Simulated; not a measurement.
# How well the gap of LaZn3P3 (P6_3/mmc) can be computed, part 2 of 2

Wanted: the gap of LaZn3P3 (P6_3/mmc) by functionals, hybrids and G0W0, carried to the basis limit, with what remains uncertain.

Density functionals, hybrids, G0W0, plane waves, PAW. Known limits of the many-body steps: not at the basis limit; f levels unsure; no spin-orbit coupling; coarse k mesh.

So far. Step 7 (G0W0, 6×6×2 mesh, 500 empty bands, screening to 84 eV …): Against the run with 6×6×2 mesh, 177 empty bands, screening to 42 eV, PAW set soft_1 files, the gap moves by +0.017 eV. Step 8 (G0W0, 6×6×2 mesh, 1077 empty bands, screening to 140 …): Against the run with 6×6×2 mesh, 500 empty bands, screening to 84 eV, PAW set soft_1 files, the gap moves by +0.03 eV.

In doubt: masses and optical values from hybrid runs of this build are listed as unsure (step 10), which bears on the screening that GW takes from such a start.

## (9) G0W0@r2SCAN, 6×6×1 mesh, 500 empty bands, screening to 84 eV, PAW set soft_1 files

Only the mesh changes. It samples the long-range screening, which converges on its own terms. Bands and cutoff differ from the step before, so it is read against an earlier run that matches them.

input.yaml reads:

```yaml
crystal:
  lattice:
    - [4.049012186, 0.0, 0.0]
    - [-2.024506093, 3.5065474133, 0.0]
    - [0.0, 0.0, 20.18381147]
  atoms:
    - { symbol: La, position: [0.0, 0.0, 0.5] }
    - { symbol: La, position: [0.0, 0.0, 0.0] }
    - { symbol: Zn, position: [0.66666667, 0.33333333, 0.25] }
    - { symbol: Zn, position: [0.33333333, 0.66666667, 0.75] }
    - { symbol: Zn, position: [0.66666667, 0.33333333, 0.63115875] }
    - { symbol: Zn, position: [0.33333333, 0.66666667, 0.36884125] }
    - { symbol: Zn, position: [0.33333333, 0.66666667, 0.13115875] }
    - { symbol: Zn, position: [0.66666667, 0.33333333, 0.86884125] }
    - { symbol: P, position: [0.66666667, 0.33333333, 0.08963959] }
    - { symbol: P, position: [0.33333333, 0.66666667, 0.91036041] }
    - { symbol: P, position: [0.33333333, 0.66666667, 0.58963959] }
    - { symbol: P, position: [0.66666667, 0.33333333, 0.41036041] }
    - { symbol: P, position: [0.66666667, 0.33333333, 0.75] }
    - { symbol: P, position: [0.33333333, 0.66666667, 0.25] }
kpoints:
  mp_grid: { grid: [6, 6, 1] }
hamiltonian:
  xc: r2scan
  pseudopotentials: { kind: paw, paw: { folder: soft_1 } }
scf:
  occupations: { method: fixed }
gw:
  n_empty_bands: 500
  ecut_chi: 84
  qp_bands: [v4, c4]
  qp_kpoints: band_edges
  screening: { model: contour_deformation }
```

On the command line:

```bash
$ dft run input.yaml --threads 3 --pin off --max-ram 92160MiB --backend cuda --events-out ev --progress --plain --runs-dir out --devices 1 --max-vram 13GiB
```

Run time: 46 s. Hardware: 1 × NVIDIA H100 80GB HBM3 (shared by 6 runs) with 3 threads of AMD EPYC 7R13 (Zen 3), shared host; peak memory 2.5 GiB; 62 s of CPU time.

Numbers from this step:

```
bands summed                                 : 562
RPA ε∞ on this mesh (eigenvalues)            : 11.53, 12.71, 12.71
plane waves in the screening matrix          : 445
G0W0 gap on the mesh                         : 0.6031 eV
k of the valence top                         : 0, 0, 0
k of the conduction bottom                   : 0, -0.5, 0
starting gap on the mesh                     : 0.3771 eV
least direct G0W0 gap on the computed points : 1.709 eV
```

Against the run with 6×6×2 mesh, 500 empty bands, screening to 84 eV, PAW set soft_1 files, the gap moves by −0.002 eV.

## (10) G0W0@HSE06, 6×6×2 mesh, 1077 empty bands, screening to 140 eV, PAW set soft_1 files

One-shot GW remembers its start. Another functional's orbitals and levels show by how much. Bands and cutoff differ from the step before, so it is read against an earlier run that matches them.

This step: G0W0 on HSE06, plane waves, PAW; PAW set soft_1.

input.yaml, as its differences from that of step 9:

```diff
@@ -21,5 +21,5 @@
 kpoints:
-  mp_grid: { grid: [6, 6, 1] }
+  mp_grid: { grid: [6, 6, 2] }
 hamiltonian:
-  xc: r2scan
+  xc: hse06
   pseudopotentials: { kind: paw, paw: { folder: soft_1 } }
@@ -28,4 +28,4 @@
 gw:
-  n_empty_bands: 500
-  ecut_chi: 84
+  n_empty_bands: 1077
+  ecut_chi: 140.0
   qp_bands: [v4, c4]
```

Elapsed: 9.2 min, on 1 × NVIDIA H100 80GB HBM3 (shared by 6 runs) with 3 threads; peak memory 7.1 GiB; 14 min of CPU time.

Numbers from this step:

```
bands summed                                 : 1139
RPA ε∞ on this mesh (eigenvalues)            : 9.573, 10.43, 10.43
plane waves in the screening matrix          : 1047
G0W0 gap on the mesh                         : 0.7502 eV
k of the valence top                         : 0, 0, 0
k of the conduction bottom                   : 0, -0.5, 0
starting gap on the mesh                     : 0.6495 eV
least direct G0W0 gap on the computed points : 1.880 eV
```

Against the run with 6×6×2 mesh, 1077 empty bands, screening to 140 eV, PAW set soft_1 files on r2SCAN, the gap moves by +0.11 eV, while the start moved by +0.27 eV.

## (11) G0W0@r2SCAN, 6×6×2 mesh, 1077 empty bands, screening to 140 eV, plasmon pole, PAW set soft_1 files

A plasmon pole stands in for the full frequency dependence of the screening; this run shows what that costs in accuracy.

This step: G0W0 on r2SCAN, plane waves, PAW; PAW set soft_1.

input.yaml, as its differences from that of step 10:

```diff
@@ -23,3 +23,3 @@
 hamiltonian:
-  xc: hse06
+  xc: r2scan
   pseudopotentials: { kind: paw, paw: { folder: soft_1 } }
@@ -32,2 +32,2 @@
   qp_kpoints: band_edges
-  screening: { model: contour_deformation }
+  screening: { model: godby_needs }
```

It took 7 min on 1 × NVIDIA H100 80GB HBM3 (shared by 6 runs) with 3 threads; peak memory 17 GiB; 15 min of CPU time.

Numbers from this step:

* bands summed: 1139
* plasmon-pole fit frequency: 24.43 eV
* RPA ε∞ on this mesh (eigenvalues): 11.02, 12.73, 12.73
* plane waves in the screening matrix: 1047
* G0W0 gap on the mesh: 0.5925 eV
* k of the valence top: 0, 0, 0
* k of the conduction bottom: 0, -0.5, 0
* starting gap on the mesh: 0.3793 eV
* least direct G0W0 gap on the computed points: 1.723 eV

Against the run with 6×6×2 mesh, 1077 empty bands, screening to 140 eV, PAW set soft_1 files, the gap moves by −0.05 eV.

## (12) The ladder

Times are wall times on 1 × NVIDIA H100 80GB HBM3 (shared by 6 runs) with 3 threads of AMD EPYC 7R13 (Zen 3), shared host, good to a factor of about two. G0W0 rows are gaps on the mesh, lowered by the amount that the mesh misses the start's edges, a rough step that assumes the same correction there.

```csv
level,gap (eV),least direct gap (eV),time
r2SCAN,0.38,1.36,11 s
r2SCAN+SOC,0.36,1.34,23 s
HSE06,0.65,1.78,2.1 min
G0W0@r2SCAN (177 empty bands),0.59,-,59 s
G0W0@r2SCAN (500 empty bands),0.61,-,2.1 min
G0W0@r2SCAN (1077 empty bands),0.64,-,4.1 min
"G0W0@r2SCAN (500 empty bands, 6×6×1)",0.60,-,46 s
G0W0@HSE06 (1077 empty bands),0.75,-,9.2 min
"G0W0@r2SCAN (1077 empty bands, plasmon pole)",0.59,-,7 min
```

## (13) Adding up the best estimate

```csv
term,eV,running total (eV)
"G0W0 on the mesh, top rung",0.639,0.639
"to the limit, by a line in one over the bands through the two top rungs",+0.033,0.672
"spin-orbit change, from r2SCAN",−0.015,0.656
```

Changes that are not added in, each against a run with equal bands and cutoff:

```csv
change,eV
the coarser 6×6×1 mesh (change of the correction alone),−0.0003
start HSE06,+0.11
plasmon pole in place of full frequency,−0.05
```

## (14) Outcome

```yaml
r2scan_gap: 0.38 eV, indirect
hse06: 0.65 eV
g0w0_top_rung_on_the_mesh: 0.64 eV
best_estimate_g0w0_r2scan_with_spin_orbit_change: 0.66 eV
gw_settings_of_the_top_rung: 6×6×2 mesh, 1077 empty bands, screening to 140 eV, PAW set soft_1 files
known_limits: one-shot GW, static lattice; f levels unsure
```

The best estimate for G0W0@r2SCAN is 0.66 eV, indirect by r2SCAN+SOC, against 0.36 eV at the start (both with spin-orbit coupling). The pair of rungs below gives a limit −0.05 eV away. Of the changes left open the largest, +0.11 eV, comes from starting at HSE06. Among the functionals HSE06 comes nearest: −0.02 eV from the estimate without its spin-orbit term (0.67 eV). The RPA ε∞ on the GW mesh averages 12.2 against 12.0 from perturbation theory, which takes a denser mesh of its own and holds the xc response as well. All runs took 31 min, 78 % of it in G0W0. Against experiment, by the best estimate: the gap of 0.66 eV lies +0.26 eV from the measured 0.4 eV (indirect, 2015). The calculation has static nuclei and no excitons; a measured gap holds zero-point and thermal motion, which mostly lowers it. Empty 4f levels lie among the conduction bands. Their place in the start is unsure; it enters the screening, and the edge itself where they lie low.

[Paths, hosts, dates, memory and timing lines, banners, echoed tables and standing remarks are left out of the program output.]

[Logs are printed without paths, hosts, clocks, repeated set-up lines and the standing remarks that a program may print on its own settings, such as how far it seeks lower states.]

[Runs of the session that timed out or met a known fault of the program may be left out.]

[Cells called generated may have been cut or substituted from an entry of the Crystallography Open Database or the Materials Project.]

[Hosts, paths, dates, database ids (printed as entryN), source tags and the programs' standing remarks are cut or masked in the printed files.]
